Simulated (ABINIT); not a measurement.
## AlP (F-43m): a self-consistent loop beyond G0W0, cycle by cycle

How far does self-consistency move the gap of AlP (F-43m)?

Calculated with ABINIT 10.8.3; LDA and many-body steps on it, plane waves.

## 1. The starting structure

Symmetry: F-43m, No. 216, cubic system. The conventional cell has a = 5.473 Å, b = 5.473 Å, c = 5.473 Å, α = 90.00°, β = 90.00°, γ = 90.00°. Nearest to Al lie 4 P at 2.37 Å. Nearest to P lie 4 Al at 2.37 Å. Farther neighbours are not listed.

As a file:

```cif
data_structure
_symmetry_space_group_name_H-M 'F-43m'
_symmetry_Int_Tables_number 216
_cell_length_a 5.4730
_cell_length_b 5.4730
_cell_length_c 5.4730
_cell_angle_alpha 90.000
_cell_angle_beta 90.000
_cell_angle_gamma 90.000
_cell_volume 163.93
loop_
_atom_site_label
_atom_site_type_symbol
_atom_site_symmetry_multiplicity
_atom_site_Wyckoff_symbol
_atom_site_fract_x
_atom_site_fract_y
_atom_site_fract_z
_atom_site_occupancy
Al1 Al 4 a 0.00000 0.00000 0.00000 1
P1 P 4 c 0.25000 0.25000 0.25000 1
```

The cell and positions are those that the Materials Project relaxed with its own functionals (PBE, PBE+U or r2SCAN), kept fixed.

## 2. Empty states on the mesh, 4×4×4 mesh, 209 bands

This step: ABINIT 10.8.3; DFT, LDA, plane waves, norm-conserving pseudopotentials.

The sums over transitions need many empty states on a uniform mesh; this step solves for them.

Input file run.abi:

```
acell 3*1.0 Angstrom
rprim 
  -0.000000000000 2.736483713000 2.736483713000
  2.736483713000 -0.000000000000 2.736483713000
  2.736483713000 2.736483713000 -0.000000000000
ntypat 2
znucl 13 15
natom 2
typat 1 2
xred 
  0.000000000000 0.000000000000 0.000000000000
  0.750000000000 0.750000000000 0.750000000000
pp_dirpath "pseudos"
pseudos "Al.upf, P.upf"
ecut 18
ngkpt 4 4 4
nshiftk 1
shiftk 0 0 0
kptopt 1
chksymbreak 0
irdden 1
istwfk *1
nband 209
prtvol 0
optdriver 6
gwr_task "HDIAGO"
paral_kgb 0
occopt 1
indata_prefix "in"
outdata_prefix "out"
tmpdata_prefix "tmp"
```

On the command line:

```bash
$ OMP_NUM_THREADS=1 mpirun -n 4 abinit run.abi > log
```

What it wrote:

```text
.Version 10.8.3 of ABINIT. v10.8.2 released Aug 2026.

 Symmetries : space group F-4 3 m (#216); Bravais cF (face-center cubic)
[... echo of the input left out ...]
== DATASET  1 ==================================================================
-   mpi_nproc: 4, omp_nthreads: 1 (-1 if OMP is not activated)

--- !DatasetInfo
iteration_state: {dtset: 1, }
dimensions: {natom: 2, nkpt: 8, mband: 209, nsppol: 1, nspinor: 1, nspden: 1, mpw: 1036, }
cutoff_energies: {ecut:  18.0, pawecutdg:  -1.0, }
[...]
Indirect band gap semiconductor
 Fundamental gap:     1.463 (eV)
   VBM:     4.028 (eV) at k: [ 0.0000E+00,  0.0000E+00,  0.0000E+00]
   CBM:     5.491 (eV) at k: [ 5.0000E-01,  5.0000E-01,  0.0000E+00]
 Direct gap:         3.027 (eV) at k: [ 0.0000E+00,  0.0000E+00,  0.0000E+00]

== END DATASET(S) ==============================================================
================================================================================

 -outvars: echo values of variables after computation  --------
           etotal      0.0000000000E+00
            nband         209
             nkpt           8
          spgroup         216
 [... the other variables as echoed above ...]

 Calculation completed.
```

It took 4.1 s on 4 MPI ranks of Arm Neoverse V2, shared host; peak memory 0.33 GiB.

This step gave:

```
gap                                                           : 1.463 eV
k of the valence top                                          : 0, 0, 0
k of the conduction bottom                                    : 0.5, 0.5, 0
least direct gap                                              : 3.027 eV
k points computed                                             : 8
lowest point of the top converged band, above the valence top : 150.5686 eV
```

On this mesh the gap is 1.463 eV.

The density comes from a self-consistent run that is not shown.

## 3. Screening, 4×4×4 mesh, 201 bands, screening to 244.9 eV

The RPA dielectric matrix is built and inverted for each q.

This step: RPA screening on LDA, plane waves, norm-conserving pseudopotentials.

run.abi: that of step 2 with these lines changed.

```diff
@@ -20,10 +20,11 @@
 chksymbreak 0
-irdden 1
 istwfk *1
-nband 209
-prtvol 0
-optdriver 6
-gwr_task "HDIAGO"
-paral_kgb 0
 occopt 1
+irdwfk 1
+optdriver 3
+nband 201
+ecuteps 9
+inclvkb 2
+awtr 1
+symchi 1
 indata_prefix "in"
```

What it wrote:

```text
.Version 10.8.3 of ABINIT. v10.8.2 released Aug 2026.

 Symmetries : space group F-4 3 m (#216); Bravais cF (face-center cubic)
[... echo of the input left out ...]
== DATASET  1 ==================================================================
-   mpi_nproc: 4, omp_nthreads: 1 (-1 if OMP is not activated)

--- !DatasetInfo
iteration_state: {dtset: 1, }
dimensions: {natom: 2, nkpt: 8, mband: 201, nsppol: 1, nspinor: 1, nspden: 1, mpw: 1036, }
cutoff_energies: {ecut:  18.0, pawecutdg:  -1.0, }
electrons: {nelect:   8.00000000E+00, charge:   0.00000000E+00, occopt:   1.00000000E+00, tsmear:   1.00000000E-02, }

 SCREENING: Calculation of the susceptibility and dielectric matrices

 Based on a program developped by R.W. Godby, V. Olevano, G. Onida, and L. Reining.
 Incorporated in ABINIT by V. Olevano, G.-M. Rignanese, and M. Torrent.
.Using double precision arithmetic ; gwpc =  8

[... cell and pseudopotentials left out ...]
--------------------------------------------------------------------------------

 ==== K-mesh for the wavefunctions ====
 Number of points in the irreducible wedge :     8
[... list of points left out ...]
 Together with 24 symmetry operations and time-reversal symmetry
 yields    64 points in the full Brillouin Zone.

 ==== Q-mesh for the screening function ====
 Number of points in the irreducible wedge :     8
[... list of points left out ...]
 Together with 24 symmetry operations and time-reversal symmetry
 yields    64 points in the full Brillouin Zone.

 setmesh: FFT mesh size selected  =    24x   24x   24
          total number of points  =        13824

 vcoul_init : cutoff-mode = AUXILIARY_FUNCTION
 q-points for optical limit:   1
     1)      0.000010    0.000020    0.000030

- screening: taking advantage of time-reversal symmetry
- Maximum band index for partially occupied states nbvw = 4
- Remaining bands to be divided among processors   nbcw = 197
- Number of bands treated by each node ~49

 Number of electrons calculated from density =    8.0000; Expected =    8.0000
 average of density, n =  0.028926
 r_s =    2.0209
 omega_plasma =   16.4058 [eV]

 calculating chi0 at frequencies [eV] :
  1    0.000000E+00    0.000000E+00
  2    0.000000E+00    1.640582E+01

--------------------------------------------------------------------------------
  q-point number  1        q = ( 0.000000, 0.000000, 0.000000) [r.l.u.]
--------------------------------------------------------------------------------
[... chi0 elements left out ...]
 For q-point:  0.000010 0.000020 0.000030
  dielectric constant =  11.5668
  dielectric constant without local fields =  13.1260

  Average fulfillment of the sum rule on Im[epsilon] for q-point    1 :     93.04  [%]
[... wings left out ...]
  q-point number  2        q = ( 0.250000, 0.000000, 0.000000) [r.l.u.]
--------------------------------------------------------------------------------
[... chi0 elements left out ...]
  Average fulfillment of the sum rule on Im[epsilon] for q-point    2 :     93.95  [%]

 [... 6 further q-points ...]
```

It took 17 s on 4 MPI ranks; peak memory 0.69 GiB.

Numbers from this step:

| Quantity | Value |
| --- | --- |
| ε∞ with local fields, on this mesh, along the program's q direction | 11.57 |
| the same without local fields | 13.13 |
| plasma frequency | 16.41 eV |
| plane waves in the screening matrix | 339 |

Local fields lower ε∞ by 12 %. On a Γ-centred mesh this coarse the value itself is usually too large, while a short band sum pulls it down.

## 4. G0W0

The self-energy is evaluated for the states that the input lists, and the levels follow from it, in one-shot runs by the linearised quasiparticle equation.

This step: G0W0 on LDA, plane waves, norm-conserving pseudopotentials.

run.abi: that of step 3 with these lines changed.

```diff
@@ -23,8 +23,19 @@
 irdwfk 1
-optdriver 3
+optdriver 4
 nband 201
+gwcalctyp 0
+ecutsigx 18
+symsigma 1
+nkptgw 3
+kptgw 
+  0.0000000000 0.0000000000 0.0000000000
+  0.5000000000 0.5000000000 0.0000000000
+  0.5000000000 0.0000000000 0.0000000000
+bdgw 
+  2 8
+  3 6
+  3 7
 ecuteps 9
-inclvkb 2
-awtr 1
-symchi 1
+irdscr 1
+ppmodel 1
 indata_prefix "in"
```

What it wrote:

```text
.Version 10.8.3 of ABINIT. v10.8.2 released Aug 2026.

 Symmetries : space group F-4 3 m (#216); Bravais cF (face-center cubic)
[... echo of the input left out ...]
== DATASET  1 ==================================================================
-   mpi_nproc: 4, omp_nthreads: 1 (-1 if OMP is not activated)

--- !DatasetInfo
iteration_state: {dtset: 1, }
dimensions: {natom: 2, nkpt: 8, mband: 201, nsppol: 1, nspinor: 1, nspden: 1, mpw: 1036, }
cutoff_energies: {ecut:  18.0, pawecutdg:  -1.0, }
electrons: {nelect:   8.00000000E+00, charge:   0.00000000E+00, occopt:   1.00000000E+00, tsmear:   1.00000000E-02, }

 SIGMA: Calculation of the GW corrections

 Based on a program developped by R.W. Godby, V. Olevano, G. Onida, and L. Reining.
 Incorporated in ABINIT by V. Olevano, G.-M. Rignanese, and M. Torrent.
.Using double precision arithmetic ; gwpc =  8

[... cell and pseudopotentials left out ...]
--------------------------------------------------------------------------------

 ==== K-mesh for the wavefunctions ====
 Number of points in the irreducible wedge :     8
[... list of points left out ...]
 Together with 24 symmetry operations and time-reversal symmetry
 yields    64 points in the full Brillouin Zone.

 ==== Q-mesh for screening function ====
 Number of points in the irreducible wedge :     8
[... list of points left out ...]
 Together with 24 symmetry operations and time-reversal symmetry
 yields    64 points in the full Brillouin Zone.

 vcoul_init : cutoff-mode = AUXILIARY_FUNCTION
 q-points for optical limit:   1
     1)      0.000010    0.000020    0.000030
 setmesh: FFT mesh size selected  =    27x   27x   27
          total number of points  =        19683

 Number of electrons calculated from density =    8.0000; Expected =    8.0000
 average of density, n =  0.028926
 r_s =    2.0209
 omega_plasma =   16.4058 [eV]

 === KS Band Gaps ===
  >>>> For spin  1
   Minimum direct gap =   3.0274 [eV], located at k-point      :   0.0000  0.0000  0.0000
   Fundamental gap    =   1.4634 [eV], Top of valence bands at :   0.0000  0.0000  0.0000
                                       Bottom of conduction at :   0.5000  0.5000  0.0000
 SIGMA fundamental parameters:
 PLASMON POLE MODEL  1
 number of plane-waves for SigmaX                  965
 number of plane-waves for SigmaC and W            339
 number of plane-waves for wavefunctions           965
 number of bands                                   201
 number of independent spin polarizations            1
 number of spinorial components                      1
 number of k-points in IBZ                           8
 number of q-points in IBZ                           8
 number of symmetry operations                      24
 number of k-points in BZ                           64
 number of q-points in BZ                           64
 number of frequencies for dSigma/dE                 9
 frequency step for dSigma/dE [eV]                0.25
 number of omega for Sigma on real axis              0
 max omega for Sigma on real axis  [eV]           0.00
 zcut for avoiding poles [eV]                     0.10

 EPSILON^-1 parameters (SCR file):
 dimension of the eps^-1 matrix on file            339
 dimension of the eps^-1 matrix used               339
 number of plane-waves for wavefunctions           965
 number of bands                                   201
 number of q-points in IBZ                           8
 number of frequencies                               2
 number of real frequencies                          1
 number of imag frequencies                          1

 matrix elements of self-energy operator (all in [eV])

 Perturbative Calculation

--- !SelfEnergy_ee
iteration_state: {dtset: 1, }
kpoint     : [   0.000,    0.000,    0.000, ]
spin       : 1
KS_gap     :    3.027
QP_gap     :    3.996
Delta_QP_KS:    0.969
data: !SigmaeeData |
     Band     E0 <VxcDFT>   SigX SigC(E0)      Z dSigC/dE  Sig(E)    E-E0       E
        2   4.028 -11.793 -14.116   1.241   0.763  -0.311 -12.619  -0.826   3.202
        3   4.028 -11.793 -14.116   1.241   0.763  -0.311 -12.619  -0.826   3.202
        4   4.028 -11.793 -14.116   1.241   0.763  -0.311 -12.619  -0.826   3.202
        5   7.055 -10.156  -5.568  -4.404   0.776  -0.288 -10.013   0.143   7.198
        6   8.493  -9.557  -4.888  -4.408   0.775  -0.291  -9.355   0.202   8.695
        7   8.493  -9.557  -4.888  -4.408   0.775  -0.291  -9.355   0.202   8.695
[...]
--- !SelfEnergy_ee
iteration_state: {dtset: 1, }
kpoint     : [   0.500,    0.500,    0.000, ]
spin       : 1
KS_gap     :    3.568
QP_gap     :    4.592
Delta_QP_KS:    1.023
data: !SigmaeeData |
     Band     E0 <VxcDFT>   SigX SigC(E0)      Z dSigC/dE  Sig(E)    E-E0       E
[...]
--- !SelfEnergy_ee
iteration_state: {dtset: 1, }
kpoint     : [   0.500,    0.000,    0.000, ]
spin       : 1
KS_gap     :    3.394
QP_gap     :    4.426
Delta_QP_KS:    1.032
data: !SigmaeeData |
     Band     E0 <VxcDFT>   SigX SigC(E0)      Z dSigC/dE  Sig(E)    E-E0       E
[...]
5   6.657  -9.647  -5.329  -4.085   0.782  -0.279  -9.465   0.183   6.839
        6   8.763  -9.277  -4.490  -4.463   0.777  -0.286  -9.025   0.252   9.015
        7   8.763  -9.277  -4.490  -4.463   0.777  -0.286  -9.025   0.252   9.015

== END DATASET(S) ==============================================================
================================================================================

 -outvars: echo values of variables after computation  --------
           etotal      0.0000000000E+00
            nband         201
             nkpt           8
          spgroup         216
 [... the other variables as echoed above ...]

 Calculation completed.
```

The job ended after 40 s (4 MPI ranks; peak memory 0.86 GiB).

Numbers from this step:

```yaml
g0w0_gap_on_the_points_computed: 2.442 eV
starting_gap_on_the_mesh: 1.463 eV
k_of_the_valence_top: 0, 0, 0
k_of_the_conduction_bottom: 0.5, 0.5, 0
z_at_the_valence_top: 0.763
z_at_the_conduction_bottom: 0.793
least_direct_g0w0_gap_on_the_computed_points: 3.996 eV
```

The gap on the mesh goes from 1.46 eV to 2.44 eV, a correction of +0.98 eV.

## 5. evGW0, cycle 1

This step: evGW0 on LDA, plane waves, norm-conserving pseudopotentials.

run.abi: that of step 4 with these lines changed.

```diff
@@ -25,14 +25,24 @@
 nband 201
-gwcalctyp 0
+gwcalctyp 10
 ecutsigx 18
 symsigma 1
-nkptgw 3
+nkptgw 8
 kptgw 
   0.0000000000 0.0000000000 0.0000000000
+  0.2500000000 0.0000000000 0.0000000000
+  0.5000000000 0.0000000000 0.0000000000
+  0.2500000000 0.2500000000 0.0000000000
+  0.5000000000 0.2500000000 0.0000000000
+  -0.2500000000 0.2500000000 0.0000000000
   0.5000000000 0.5000000000 0.0000000000
-  0.5000000000 0.0000000000 0.0000000000
+  -0.2500000000 0.5000000000 0.2500000000
 bdgw 
-  2 8
-  3 6
-  3 7
+  1 8
+  1 8
+  1 8
+  1 8
+  1 8
+  1 8
+  1 8
+  1 8
 ecuteps 9
```

What it wrote:

```text
.Version 10.8.3 of ABINIT. v10.8.2 released Aug 2026.

 Symmetries : space group F-4 3 m (#216); Bravais cF (face-center cubic)
[... echo of the input left out ...]
== DATASET  1 ==================================================================
-   mpi_nproc: 4, omp_nthreads: 1 (-1 if OMP is not activated)

--- !DatasetInfo
iteration_state: {dtset: 1, }
dimensions: {natom: 2, nkpt: 8, mband: 201, nsppol: 1, nspinor: 1, nspden: 1, mpw: 1036, }
cutoff_energies: {ecut:  18.0, pawecutdg:  -1.0, }
electrons: {nelect:   8.00000000E+00, charge:   0.00000000E+00, occopt:   1.00000000E+00, tsmear:   1.00000000E-02, }

 SIGMA: Calculation of the GW corrections

 Based on a program developped by R.W. Godby, V. Olevano, G. Onida, and L. Reining.
 Incorporated in ABINIT by V. Olevano, G.-M. Rignanese, and M. Torrent.
.Using double precision arithmetic ; gwpc =  8

[... cell and pseudopotentials left out ...]
--------------------------------------------------------------------------------

 ==== K-mesh for the wavefunctions ====
 Number of points in the irreducible wedge :     8
[... list of points left out ...]
 Together with 24 symmetry operations and time-reversal symmetry
 yields    64 points in the full Brillouin Zone.

 ==== Q-mesh for screening function ====
 Number of points in the irreducible wedge :     8
[... list of points left out ...]
 Together with 24 symmetry operations and time-reversal symmetry
 yields    64 points in the full Brillouin Zone.

 vcoul_init : cutoff-mode = AUXILIARY_FUNCTION
 q-points for optical limit:   1
     1)      0.000010    0.000020    0.000030
 setmesh: FFT mesh size selected  =    27x   27x   27
          total number of points  =        19683

 Number of electrons calculated from density =    8.0000; Expected =    8.0000
[...]
QP_gap     :    4.592
Delta_QP_KS:    1.023
data: !SigmaeeData |
     Band     E_DFT   <VxcDFT>   E(N-1)  <Hhartree>   SigX  SigC[E(N-1)]    Z     dSigC/dE  Sig[E(N)]  DeltaE  E(N)_pert E(N)_diago
[...]
--- !SelfEnergy_ee
iteration_state: {dtset: 1, }
kpoint     : [  -0.250,    0.500,    0.250, ]
spin       : 1
KS_gap     :    7.055
QP_gap     :    7.961
Delta_QP_KS:    0.905
data: !SigmaeeData |
     Band     E_DFT   <VxcDFT>   E(N-1)  <Hhartree>   SigX  SigC[E(N-1)]    Z     dSigC/dE  Sig[E(N)]  DeltaE  E(N)_pert E(N)_diago
[...]
7    10.043    -9.398    10.043    19.441    -4.528    -4.580     0.776    -0.289    -9.173     0.226    10.268    10.333
        8    10.255    -9.237    10.255    19.492    -3.933    -5.071     0.764    -0.309    -9.059     0.178    10.433    10.488

 New Fermi energy :        1.585690E-01 Ha ,    4.314882E+00 eV
 New Exchange energy :    -2.217260E+00 Ha ,   -6.033471E+01 eV

 === QP Band Gaps ===
  >>>> For spin  1
   Minimum direct gap =   4.2940 [eV], located at k-point      :   0.0000  0.0000  0.0000
   Fundamental gap    =   2.7395 [eV], Top of valence bands at :   0.0000  0.0000  0.0000
                                       Bottom of conduction at :   0.5000  0.5000  0.0000

 writing QP data on file : out_QPS

 Convergence of QP corrections
 >>>>> For spin  1 <<<<<
.  kptgw no:  1; Maximum DeltaE = (  -0.826   0.000) for band index:  4
.  kptgw no:  2; Maximum DeltaE = (  -0.831   0.000) for band index:  4
.  kptgw no:  3; Maximum DeltaE = (  -0.880  -0.006) for band index:  2
[...]
.  kptgw no:  7; Maximum DeltaE = (  -0.870   0.000) for band index:  3
.  kptgw no:  8; Maximum DeltaE = (  -0.851  -0.002) for band index:  2

== END DATASET(S) ==============================================================
================================================================================

 -outvars: echo values of variables after computation  --------
           etotal      0.0000000000E+00
            nband         201
             nkpt           8
          spgroup         216
 [... the other variables as echoed above ...]

 Calculation completed.
```

Wall time 4.5 min (4 MPI ranks); peak memory 0.93 GiB; 18 min of CPU time.

This step gave:

| Property | Result |
| --- | --- |
| quasiparticle gap on the mesh | 2.740 eV |
| gap of the density functional on the mesh | 1.463 eV |
| k of the valence top | 0, 0, 0 |
| k of the conduction bottom | 0.5, 0.5, 0 |
| Z at the valence top | 0.763 |
| Z at the conduction bottom | 0.793 |
| least direct quasiparticle gap on the computed points | 4.294 eV |

Against G0W0 in ABINIT (4×4×4 mesh, 201 bands, screening to 244.9 eV, Godby-Needs plasmon pole), the gap moves by +0.298 eV. This first cycle still uses the starting levels; it takes the full correction, at all points of the mesh, and its linearised value is 2.442 eV.

## 6. evGW0, cycle 2

The corrected levels of the last cycle go back in.

run.abi: that of step 5 with these lines changed.

```diff
@@ -50,2 +50,3 @@
 ppmodel 1
+irdqps 1
 indata_prefix "in"
```

What it wrote:

```text
.Version 10.8.3 of ABINIT. v10.8.2 released Aug 2026.

 Symmetries : space group F-4 3 m (#216); Bravais cF (face-center cubic)
[... echo of the input left out ...]
== DATASET  1 ==================================================================
-   mpi_nproc: 4, omp_nthreads: 1 (-1 if OMP is not activated)

--- !DatasetInfo
iteration_state: {dtset: 1, }
dimensions: {natom: 2, nkpt: 8, mband: 201, nsppol: 1, nspinor: 1, nspden: 1, mpw: 1036, }
cutoff_energies: {ecut:  18.0, pawecutdg:  -1.0, }
[...]
.  kptgw no:  3; Maximum DeltaE = (  -0.117   0.005) for band index:  1
[...]
.  kptgw no:  7; Maximum DeltaE = (  -0.104  -0.016) for band index:  1
.  kptgw no:  8; Maximum DeltaE = (  -0.106  -0.001) for band index:  1

== END DATASET(S) ==============================================================
================================================================================

 -outvars: echo values of variables after computation  --------
           etotal      0.0000000000E+00
            nband         201
             nkpt           8
          spgroup         216
 [... the other variables as echoed above ...]

 Calculation completed.
```

Wall time 4.5 min (4 MPI ranks); peak memory 0.93 GiB.

Numbers from this step:

```yaml
quasiparticle_gap_on_the_mesh: 2.581 eV
gap_of_the_density_functional_on_the_mesh: 1.463 eV
k_of_the_valence_top: 0, 0, 0
k_of_the_conduction_bottom: 0.5, 0.5, 0
least_direct_quasiparticle_gap_on_the_computed_points: 4.137 eV
```

Against the cycle before, the gap moves by −0.159 eV.

(Part 1 of 3 ends here.)

[Paths, hosts, dates, memory and timing lines, banners, echoed tables and standing remarks are left out of the program output.]

[Logs are printed without paths, hosts, clocks, repeated set-up lines and the standing remarks that a program may print on its own settings, such as how far it seeks lower states.]

[Runs of the session that timed out or met a known fault of the program may be left out.]

[Hosts, paths, dates, database ids (printed as entryN), source tags and the programs' standing remarks are cut or masked in the printed files.]

[G0W0 gaps are taken among the corrected bands and points alone; a level outside them can change the order at an edge.]

[Where the unnamed code stands beside ABINIT at settings called matched, ABINIT's density can come from a denser mesh and the files from another edition; pairs whose starting gaps differed by over 0.03 eV were left out, so agreement reads better than it is.]
